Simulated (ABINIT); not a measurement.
# Beyond one shot: BeS (F-43m), part 2 of 3

Wanted: G0W0 and self-consistent gaps of BeS (F-43m), with the cost of the cycles.

ABINIT 10.8.3; PBE and many-body steps on it, plane waves. Known limits of the many-body steps: not at the basis limit; coarse k mesh.

So far. Step 5 (evGW0, cycle 1): Against G0W0 in ABINIT (4×4×4 mesh, 39 bands, screening to 130.6 eV, Godby-Needs plasmon pole), the gap moves by +0.310 eV. This first cycle still uses the starting levels; it takes the full correction, at all points of the mesh, and its linearised value is 4.419 eV. Step 6 (evGW0, cycle 2): Against the cycle before, the gap moves by −0.125 eV.

The database entry behind the starting cell differs from later determinations by our own check (0.1 to 0.3 % short, probably kX units), so it need not match the best structure at ambient conditions.

## (7) evGW0, cycle 3

Level of this step: evGW0 on PBE, plane waves, norm-conserving pseudopotentials (ABINIT).

Input file run.abi:

```
acell 3*1.0 Angstrom
rprim 
  0.000000000000 2.425000000000 2.425000000000
  2.425000000000 -0.000000000000 2.425000000000
  2.425000000000 2.425000000000 -0.000000000000
ntypat 2
znucl 4 16
natom 2
typat 1 2
xred 
  0.000000000000 0.000000000000 0.000000000000
  0.250000000000 0.250000000000 0.250000000000
pp_dirpath "pseudos"
pseudos "Be.upf, S.upf"
ecut 38
ngkpt 4 4 4
nshiftk 1
shiftk 0 0 0
kptopt 1
chksymbreak 0
istwfk *1
occopt 1
irdwfk 1
optdriver 4
nband 39
gwcalctyp 10
ecutsigx 38
symsigma 1
nkptgw 8
kptgw 
  0.0000000000 0.0000000000 0.0000000000
  0.2500000000 0.0000000000 0.0000000000
  0.5000000000 0.0000000000 0.0000000000
  0.2500000000 0.2500000000 0.0000000000
  0.5000000000 0.2500000000 0.0000000000
  -0.2500000000 0.2500000000 0.0000000000
  0.5000000000 0.5000000000 0.0000000000
  -0.2500000000 0.5000000000 0.2500000000
bdgw 
  1 9
  1 9
  1 9
  1 9
  1 9
  1 9
  1 9
  1 9
ecuteps 4.8
irdscr 1
ppmodel 1
irdqps 1
indata_prefix "in"
outdata_prefix "out"
tmpdata_prefix "tmp"
```

The run is started by

```sh
> OMP_NUM_THREADS=1 mpirun -n 4 abinit run.abi > log
```

The program printed:

```text
.Version 10.8.3 of ABINIT. v10.8.2 released Aug 2026.

 Symmetries : space group F-4 3 m (#216); Bravais cF (face-center cubic)
[... echo of the input left out ...]
== DATASET  1 ==================================================================
-   mpi_nproc: 4, omp_nthreads: 1 (-1 if OMP is not activated)

--- !DatasetInfo
iteration_state: {dtset: 1, }
dimensions: {natom: 2, nkpt: 8, mband: 39, nsppol: 1, nspinor: 1, nspden: 1, mpw: 2180, }
cutoff_energies: {ecut:  38.0, pawecutdg:  -1.0, }
[...]
.  kptgw no:  3; Maximum DeltaE = (   0.079   0.023) for band index:  2
[...]
.  kptgw no:  7; Maximum DeltaE = (   0.073   0.001) for band index:  2
.  kptgw no:  8; Maximum DeltaE = (   0.045   0.046) for band index:  2

== END DATASET(S) ==============================================================
================================================================================

 -outvars: echo values of variables after computation  --------
           etotal      0.0000000000E+00
            nband          39
             nkpt           8
          spgroup         216
 [... the other variables as echoed above ...]

 Calculation completed.
```

The job ended after 14 s (4 MPI ranks of Arm Neoverse V1, shared host; peak memory 0.59 GiB).

This step gave:

```
quasiparticle gap on the mesh                         : 4.614 eV
gap of the density functional on the mesh             : 3.114 eV
k of the valence top                                  : 0, 0, 0
k of the conduction bottom                            : 0.5, 0.5, 0
least direct quasiparticle gap on the computed points : 7.472 eV
```

Against the cycle before, the gap moves by +0.010 eV.

## (8) Screening, 4×4×4 mesh, 39 bands, screening to 130.6 eV

This step: RPA screening on PBE, plane waves, norm-conserving pseudopotentials.

Input file run.abi:

```
acell 3*1.0 Angstrom
rprim 
  0.000000000000 2.425000000000 2.425000000000
  2.425000000000 -0.000000000000 2.425000000000
  2.425000000000 2.425000000000 -0.000000000000
ntypat 2
znucl 4 16
natom 2
typat 1 2
xred 
  0.000000000000 0.000000000000 0.000000000000
  0.250000000000 0.250000000000 0.250000000000
pp_dirpath "pseudos"
pseudos "Be.upf, S.upf"
ecut 38
ngkpt 4 4 4
nshiftk 1
shiftk 0 0 0
kptopt 1
chksymbreak 0
istwfk *1
occopt 1
irdwfk 1
optdriver 3
nband 39
ecuteps 4.8
inclvkb 2
awtr 1
symchi 1
gwcalctyp 10
mbpt_sciss 1.867 eV
nqptdm 1
qptdm 
  0 0 0
indata_prefix "in"
outdata_prefix "out"
tmpdata_prefix "tmp"
```

The program printed:

```text
.Version 10.8.3 of ABINIT. v10.8.2 released Aug 2026.

 Symmetries : space group F-4 3 m (#216); Bravais cF (face-center cubic)
[... echo of the input left out ...]
== DATASET  1 ==================================================================
-   mpi_nproc: 4, omp_nthreads: 1 (-1 if OMP is not activated)

--- !DatasetInfo
iteration_state: {dtset: 1, }
dimensions: {natom: 2, nkpt: 8, mband: 39, nsppol: 1, nspinor: 1, nspden: 1, mpw: 2180, }
cutoff_energies: {ecut:  38.0, pawecutdg:  -1.0, }
electrons: {nelect:   1.00000000E+01, charge:   0.00000000E+00, occopt:   1.00000000E+00, tsmear:   1.00000000E-02, }

 SCREENING: Calculation of the susceptibility and dielectric matrices

 Based on a program developped by R.W. Godby, V. Olevano, G. Onida, and L. Reining.
 Incorporated in ABINIT by V. Olevano, G.-M. Rignanese, and M. Torrent.
.Using double precision arithmetic ; gwpc =  8

[... cell and pseudopotentials left out ...]
--------------------------------------------------------------------------------

 ==== K-mesh for the wavefunctions ====
 Number of points in the irreducible wedge :     8
[... list of points left out ...]
 Together with 24 symmetry operations and time-reversal symmetry
 yields    64 points in the full Brillouin Zone.

 ==== Q-mesh for the screening function ====
 Number of points in the irreducible wedge :     8
[... list of points left out ...]
 Together with 24 symmetry operations and time-reversal symmetry
 yields    64 points in the full Brillouin Zone.

 setmesh: FFT mesh size selected  =    25x   25x   25
          total number of points  =        15625

 vcoul_init : cutoff-mode = AUXILIARY_FUNCTION
 q-points for optical limit:   1
     1)      0.000010    0.000020    0.000030

 Dielectric matrix will be calculated only for some
 selected q points provided by the user through the input variables
 nqptdm and qptdm

- screening: taking advantage of time-reversal symmetry
- Maximum band index for partially occupied states nbvw = 5
- Remaining bands to be divided among processors   nbcw = 34
- Number of bands treated by each node ~8

 rdqps: reading QP wavefunctions of the previous step
        looking for file in_QPS
 file not found, 1st iteration initialized with KS eigenelements

 screening : performing a first self-consistency
 update of the energies in W by a scissor operator
 applying a scissor operator of [eV] :   1.867

 Number of electrons calculated from density =   10.0000; Expected =   10.0000
 average of density, n =  0.051956
 r_s =    1.6625
 omega_plasma =   21.9874 [eV]

 calculating chi0 at frequencies [eV] :
  1    0.000000E+00    0.000000E+00
  2    0.000000E+00    2.198744E+01

--------------------------------------------------------------------------------
  q-point number  1        q = ( 0.000000, 0.000000, 0.000000) [r.l.u.]
--------------------------------------------------------------------------------
[... chi0 elements left out ...]
 For q-point:  0.000010 0.000020 0.000030
  dielectric constant =   4.8370
  dielectric constant without local fields =   5.4787

  Average fulfillment of the sum rule on Im[epsilon] for q-point    1 :     66.47  [%]
[... wings left out ...]
== END DATASET(S) ==============================================================
================================================================================

 -outvars: echo values of variables after computation  --------
           etotal      0.0000000000E+00
            nband          39
             nkpt           8
          spgroup         216
 [... the other variables as echoed above ...]

 Calculation completed.
```

Run time: 2.2 s. Hardware: 4 MPI ranks; peak memory 0.11 GiB.

Numbers from this step:

```yaml
eps_infinity_with_local_fields_on_this_mesh_along_the_program_s_q_direction: 4.837
the_same_without_local_fields: 5.479
plasma_frequency: 21.99 eV
plane_waves_in_the_screening_matrix: 113
```

This screening uses the functional's bands under a rigid shift, the mean opening of the cycle before.

## (9) Screening, 4×4×4 mesh, 39 bands, screening to 130.6 eV

This step: RPA screening on PBE from quasiparticle energies, plane waves, norm-conserving pseudopotentials.

run.abi, as its differences from that of step 8:

```diff
@@ -29,7 +29,13 @@
 symchi 1
+irdqps 1
 gwcalctyp 10
-mbpt_sciss 1.867 eV
-nqptdm 1
+nqptdm 7
 qptdm 
-  0 0 0
+  0.2500000000 0.0000000000 0.0000000000
+  0.5000000000 0.0000000000 0.0000000000
+  0.2500000000 0.2500000000 0.0000000000
+  0.5000000000 0.2500000000 0.0000000000
+  -0.2500000000 0.2500000000 0.0000000000
+  0.5000000000 0.5000000000 0.0000000000
+  -0.2500000000 0.5000000000 0.2500000000
 indata_prefix "in"
```

Input file mrgscr.stdin:

```
2
merged
q0_SCR
out_SCR
1
```

The run is started by

```sh
> OMP_NUM_THREADS=1 mpirun -n 4 abinit run.abi > log; mrgscr < mrgscr.stdin
```

The program printed:

```text
.Version 10.8.3 of ABINIT. v10.8.2 released Aug 2026.

 Symmetries : space group F-4 3 m (#216); Bravais cF (face-center cubic)
[... echo of the input left out ...]
== DATASET  1 ==================================================================
-   mpi_nproc: 4, omp_nthreads: 1 (-1 if OMP is not activated)

--- !DatasetInfo
iteration_state: {dtset: 1, }
dimensions: {natom: 2, nkpt: 8, mband: 39, nsppol: 1, nspinor: 1, nspden: 1, mpw: 2180, }
cutoff_energies: {ecut:  38.0, pawecutdg:  -1.0, }
[...]
q-point number  1        q = ( 0.250000, 0.000000, 0.000000) [r.l.u.]
--------------------------------------------------------------------------------
[... chi0 elements left out ...]
  Average fulfillment of the sum rule on Im[epsilon] for q-point    2 :     85.83  [%]

--------------------------------------------------------------------------------
  q-point number  2        q = ( 0.500000, 0.000000, 0.000000) [r.l.u.]
--------------------------------------------------------------------------------
[... chi0 elements left out ...]
  Average fulfillment of the sum rule on Im[epsilon] for q-point    3 :     76.84  [%]

 [... 5 further q-points ...]
```

Wall time 3.6 s (4 MPI ranks); peak memory 0.37 GiB; 14 s of CPU time.

This step gave:

| Item | Value |
| --- | --- |
| plasma frequency | 21.99 eV |
| plane waves in the screening matrix | 113 |

This screening reads the quasiparticle levels of the cycle before.

## (10) evGW, cycle 1

This step: evGW on PBE, plane waves, norm-conserving pseudopotentials.

run.abi, as its differences from that of step 9:

```diff
@@ -23,12 +23,10 @@
 irdwfk 1
-optdriver 3
+optdriver 4
 nband 39
-ecuteps 4.8
-inclvkb 2
-awtr 1
-symchi 1
-irdqps 1
 gwcalctyp 10
-nqptdm 7
-qptdm 
+ecutsigx 38
+symsigma 1
+nkptgw 8
+kptgw 
+  0.0000000000 0.0000000000 0.0000000000
   0.2500000000 0.0000000000 0.0000000000
@@ -40,2 +38,15 @@
   -0.2500000000 0.5000000000 0.2500000000
+bdgw 
+  1 9
+  1 9
+  1 9
+  1 9
+  1 9
+  1 9
+  1 9
+  1 9
+ecuteps 4.8
+irdscr 1
+ppmodel 1
+irdqps 1
 indata_prefix "in"
```

The run is started by

```sh
> OMP_NUM_THREADS=1 mpirun -n 4 abinit run.abi > log
```

The program printed:

```text
.Version 10.8.3 of ABINIT. v10.8.2 released Aug 2026.

 Symmetries : space group F-4 3 m (#216); Bravais cF (face-center cubic)
[... echo of the input left out ...]
== DATASET  1 ==================================================================
-   mpi_nproc: 4, omp_nthreads: 1 (-1 if OMP is not activated)

--- !DatasetInfo
iteration_state: {dtset: 1, }
dimensions: {natom: 2, nkpt: 8, mband: 39, nsppol: 1, nspinor: 1, nspden: 1, mpw: 2180, }
cutoff_energies: {ecut:  38.0, pawecutdg:  -1.0, }
[...]
.  kptgw no:  3; Maximum DeltaE = (  -0.322   0.020) for band index:  2
[...]
.  kptgw no:  7; Maximum DeltaE = (  -0.391  -0.005) for band index:  2
.  kptgw no:  8; Maximum DeltaE = (  -0.484   0.021) for band index:  2

== END DATASET(S) ==============================================================
================================================================================

 -outvars: echo values of variables after computation  --------
           etotal      0.0000000000E+00
            nband          39
             nkpt           8
          spgroup         216
 [... the other variables as echoed above ...]

 Calculation completed.
```

It took 14 s on 4 MPI ranks; peak memory 0.59 GiB.

Numbers from this step:

```yaml
quasiparticle_gap_on_the_mesh: 4.887 eV
gap_of_the_density_functional_on_the_mesh: 3.114 eV
k_of_the_valence_top: 0, 0, 0
k_of_the_conduction_bottom: 0.5, 0.5, 0
least_direct_quasiparticle_gap_on_the_computed_points: 7.789 eV
```

Against G0W0 in ABINIT (4×4×4 mesh, 39 bands, screening to 130.6 eV, Godby-Needs plasmon pole), the gap moves by +0.468 eV.

## (11) Screening, 4×4×4 mesh, 39 bands, screening to 130.6 eV

This step: RPA screening on PBE, plane waves, norm-conserving pseudopotentials.

Input file run.abi:

```
acell 3*1.0 Angstrom
rprim 
  0.000000000000 2.425000000000 2.425000000000
  2.425000000000 -0.000000000000 2.425000000000
  2.425000000000 2.425000000000 -0.000000000000
ntypat 2
znucl 4 16
natom 2
typat 1 2
xred 
  0.000000000000 0.000000000000 0.000000000000
  0.250000000000 0.250000000000 0.250000000000
pp_dirpath "pseudos"
pseudos "Be.upf, S.upf"
ecut 38
ngkpt 4 4 4
nshiftk 1
shiftk 0 0 0
kptopt 1
chksymbreak 0
istwfk *1
occopt 1
irdwfk 1
optdriver 3
nband 39
ecuteps 4.8
inclvkb 2
awtr 1
symchi 1
gwcalctyp 10
mbpt_sciss 2.187 eV
nqptdm 1
qptdm 
  0 0 0
indata_prefix "in"
outdata_prefix "out"
tmpdata_prefix "tmp"
```

The program printed:

```text
.Version 10.8.3 of ABINIT. v10.8.2 released Aug 2026.

 Symmetries : space group F-4 3 m (#216); Bravais cF (face-center cubic)
[... echo of the input left out ...]
== DATASET  1 ==================================================================
-   mpi_nproc: 4, omp_nthreads: 1 (-1 if OMP is not activated)

--- !DatasetInfo
iteration_state: {dtset: 1, }
dimensions: {natom: 2, nkpt: 8, mband: 39, nsppol: 1, nspinor: 1, nspden: 1, mpw: 2180, }
cutoff_energies: {ecut:  38.0, pawecutdg:  -1.0, }
[...]
[... chi0 elements left out ...]
 For q-point:  0.000010 0.000020 0.000030
  dielectric constant =   4.7174
  dielectric constant without local fields =   5.3269

  Average fulfillment of the sum rule on Im[epsilon] for q-point    1 :     67.13  [%]
[... wings left out ...]
== END DATASET(S) ==============================================================
================================================================================

 -outvars: echo values of variables after computation  --------
           etotal      0.0000000000E+00
            nband          39
             nkpt           8
          spgroup         216
 [... the other variables as echoed above ...]

 Calculation completed.
```

Run time: 2.2 s. Hardware: 4 MPI ranks; peak memory 0.11 GiB.

This step gave:

```yaml
eps_infinity_with_local_fields_on_this_mesh_along_the_program_s_q_direction: 4.717
the_same_without_local_fields: 5.327
plasma_frequency: 21.99 eV
plane_waves_in_the_screening_matrix: 113
```

This screening uses the functional's bands under a rigid shift, the mean opening of the cycle before.

## (12) Screening, 4×4×4 mesh, 39 bands, screening to 130.6 eV

This step: RPA screening on PBE from quasiparticle energies, plane waves, norm-conserving pseudopotentials.

run.abi, as its differences from that of step 11:

```diff
@@ -29,7 +29,13 @@
 symchi 1
+irdqps 1
 gwcalctyp 10
-mbpt_sciss 2.187 eV
-nqptdm 1
+nqptdm 7
 qptdm 
-  0 0 0
+  0.2500000000 0.0000000000 0.0000000000
+  0.5000000000 0.0000000000 0.0000000000
+  0.2500000000 0.2500000000 0.0000000000
+  0.5000000000 0.2500000000 0.0000000000
+  -0.2500000000 0.2500000000 0.0000000000
+  0.5000000000 0.5000000000 0.0000000000
+  -0.2500000000 0.5000000000 0.2500000000
 indata_prefix "in"
```

mrgscr.stdin is that of step 9.

The run is started by

```sh
> OMP_NUM_THREADS=1 mpirun -n 4 abinit run.abi > log; mrgscr < mrgscr.stdin
```

The program printed:

```text
.Version 10.8.3 of ABINIT. v10.8.2 released Aug 2026.

 Symmetries : space group F-4 3 m (#216); Bravais cF (face-center cubic)
[... echo of the input left out ...]
== DATASET  1 ==================================================================
-   mpi_nproc: 4, omp_nthreads: 1 (-1 if OMP is not activated)

--- !DatasetInfo
iteration_state: {dtset: 1, }
dimensions: {natom: 2, nkpt: 8, mband: 39, nsppol: 1, nspinor: 1, nspden: 1, mpw: 2180, }
cutoff_energies: {ecut:  38.0, pawecutdg:  -1.0, }
[...]
q-point number  1        q = ( 0.250000, 0.000000, 0.000000) [r.l.u.]
--------------------------------------------------------------------------------
[... chi0 elements left out ...]
  Average fulfillment of the sum rule on Im[epsilon] for q-point    2 :     87.58  [%]

--------------------------------------------------------------------------------
  q-point number  2        q = ( 0.500000, 0.000000, 0.000000) [r.l.u.]
--------------------------------------------------------------------------------
[... chi0 elements left out ...]
  Average fulfillment of the sum rule on Im[epsilon] for q-point    3 :     77.95  [%]

 [... 5 further q-points ...]
```

It took 3.6 s on 4 MPI ranks; peak memory 0.37 GiB; 14 s of CPU time.

This step gave:

```
plasma frequency                    : 21.99 eV
plane waves in the screening matrix : 113
```

This screening reads the quasiparticle levels of the cycle before.

## (13) evGW, cycle 2

This step: evGW on PBE, plane waves, norm-conserving pseudopotentials.

run.abi, as its differences from that of step 12:

```diff
@@ -23,12 +23,10 @@
 irdwfk 1
-optdriver 3
+optdriver 4
 nband 39
-ecuteps 4.8
-inclvkb 2
-awtr 1
-symchi 1
-irdqps 1
 gwcalctyp 10
-nqptdm 7
-qptdm 
+ecutsigx 38
+symsigma 1
+nkptgw 8
+kptgw 
+  0.0000000000 0.0000000000 0.0000000000
   0.2500000000 0.0000000000 0.0000000000
@@ -40,2 +38,15 @@
   -0.2500000000 0.5000000000 0.2500000000
+bdgw 
+  1 9
+  1 9
+  1 9
+  1 9
+  1 9
+  1 9
+  1 9
+  1 9
+ecuteps 4.8
+irdscr 1
+ppmodel 1
+irdqps 1
 indata_prefix "in"
```

The run is started by

```sh
> OMP_NUM_THREADS=1 mpirun -n 4 abinit run.abi > log
```

The program printed:

```text
.Version 10.8.3 of ABINIT. v10.8.2 released Aug 2026.

 Symmetries : space group F-4 3 m (#216); Bravais cF (face-center cubic)
[... echo of the input left out ...]
== DATASET  1 ==================================================================
-   mpi_nproc: 4, omp_nthreads: 1 (-1 if OMP is not activated)

--- !DatasetInfo
iteration_state: {dtset: 1, }
dimensions: {natom: 2, nkpt: 8, mband: 39, nsppol: 1, nspinor: 1, nspden: 1, mpw: 2180, }
cutoff_energies: {ecut:  38.0, pawecutdg:  -1.0, }
[...]
.  kptgw no:  3; Maximum DeltaE = (  -0.161   0.007) for band index:  2
[...]
.  kptgw no:  7; Maximum DeltaE = (  -0.048   0.000) for band index:  1
.  kptgw no:  8; Maximum DeltaE = (   0.084   0.031) for band index:  2

== END DATASET(S) ==============================================================
================================================================================

 -outvars: echo values of variables after computation  --------
           etotal      0.0000000000E+00
            nband          39
             nkpt           8
          spgroup         216
 [... the other variables as echoed above ...]

 Calculation completed.
```

It took 14 s on 4 MPI ranks; peak memory 0.59 GiB.

This step gave:

```
quasiparticle gap on the mesh                         : 4.919 eV
gap of the density functional on the mesh             : 3.114 eV
k of the valence top                                  : 0, 0, 0
k of the conduction bottom                            : 0.5, 0.5, 0
least direct quasiparticle gap on the computed points : 7.821 eV
```

Against the cycle before, the gap moves by +0.032 eV.

## (14) Screening, 4×4×4 mesh, 39 bands, screening to 130.6 eV

This step: RPA screening on PBE, plane waves, norm-conserving pseudopotentials.

Input file run.abi:

```
acell 3*1.0 Angstrom
rprim 
  0.000000000000 2.425000000000 2.425000000000
  2.425000000000 -0.000000000000 2.425000000000
  2.425000000000 2.425000000000 -0.000000000000
ntypat 2
znucl 4 16
natom 2
typat 1 2
xred 
  0.000000000000 0.000000000000 0.000000000000
  0.250000000000 0.250000000000 0.250000000000
pp_dirpath "pseudos"
pseudos "Be.upf, S.upf"
ecut 38
ngkpt 4 4 4
nshiftk 1
shiftk 0 0 0
kptopt 1
chksymbreak 0
istwfk *1
occopt 1
irdwfk 1
optdriver 3
nband 39
ecuteps 4.8
inclvkb 2
awtr 1
symchi 1
gwcalctyp 10
mbpt_sciss 2.222 eV
nqptdm 1
qptdm 
  0 0 0
indata_prefix "in"
outdata_prefix "out"
tmpdata_prefix "tmp"
```

The program printed:

```text
.Version 10.8.3 of ABINIT. v10.8.2 released Aug 2026.

 Symmetries : space group F-4 3 m (#216); Bravais cF (face-center cubic)
[... echo of the input left out ...]
== DATASET  1 ==================================================================
-   mpi_nproc: 4, omp_nthreads: 1 (-1 if OMP is not activated)

--- !DatasetInfo
iteration_state: {dtset: 1, }
dimensions: {natom: 2, nkpt: 8, mband: 39, nsppol: 1, nspinor: 1, nspden: 1, mpw: 2180, }
cutoff_energies: {ecut:  38.0, pawecutdg:  -1.0, }
[...]
[... chi0 elements left out ...]
 For q-point:  0.000010 0.000020 0.000030
  dielectric constant =   4.7048
  dielectric constant without local fields =   5.3109

  Average fulfillment of the sum rule on Im[epsilon] for q-point    1 :     67.20  [%]
[... wings left out ...]
== END DATASET(S) ==============================================================
================================================================================

 -outvars: echo values of variables after computation  --------
           etotal      0.0000000000E+00
            nband          39
             nkpt           8
          spgroup         216
 [... the other variables as echoed above ...]

 Calculation completed.
```

It took 2.2 s on 4 MPI ranks; peak memory 0.11 GiB.

Numbers from this step:

```yaml
eps_infinity_with_local_fields_on_this_mesh_along_the_program_s_q_direction: 4.705
the_same_without_local_fields: 5.311
plasma_frequency: 21.99 eV
plane_waves_in_the_screening_matrix: 113
```

This screening uses the functional's bands under a rigid shift, the mean opening of the cycle before.

(Continued in part 3 of 3.)

[Paths, hosts, dates, memory and timing lines, banners, echoed tables and standing remarks are left out of the program output.]

[Logs are printed without paths, hosts, clocks, repeated set-up lines and the standing remarks that a program may print on its own settings, such as how far it seeks lower states.]

[Runs of the session that timed out or met a known fault of the program may be left out.]

[Hosts, paths, dates, database ids (printed as entryN), source tags and the programs' standing remarks are cut or masked in the printed files.]

[G0W0 gaps are taken among the corrected bands and points alone; a level outside them can change the order at an edge.]

[Where the unnamed code stands beside ABINIT at settings called matched, ABINIT's density can come from a denser mesh and the files from another edition; pairs whose starting gaps differed by over 0.03 eV were left out, so agreement reads better than it is.]
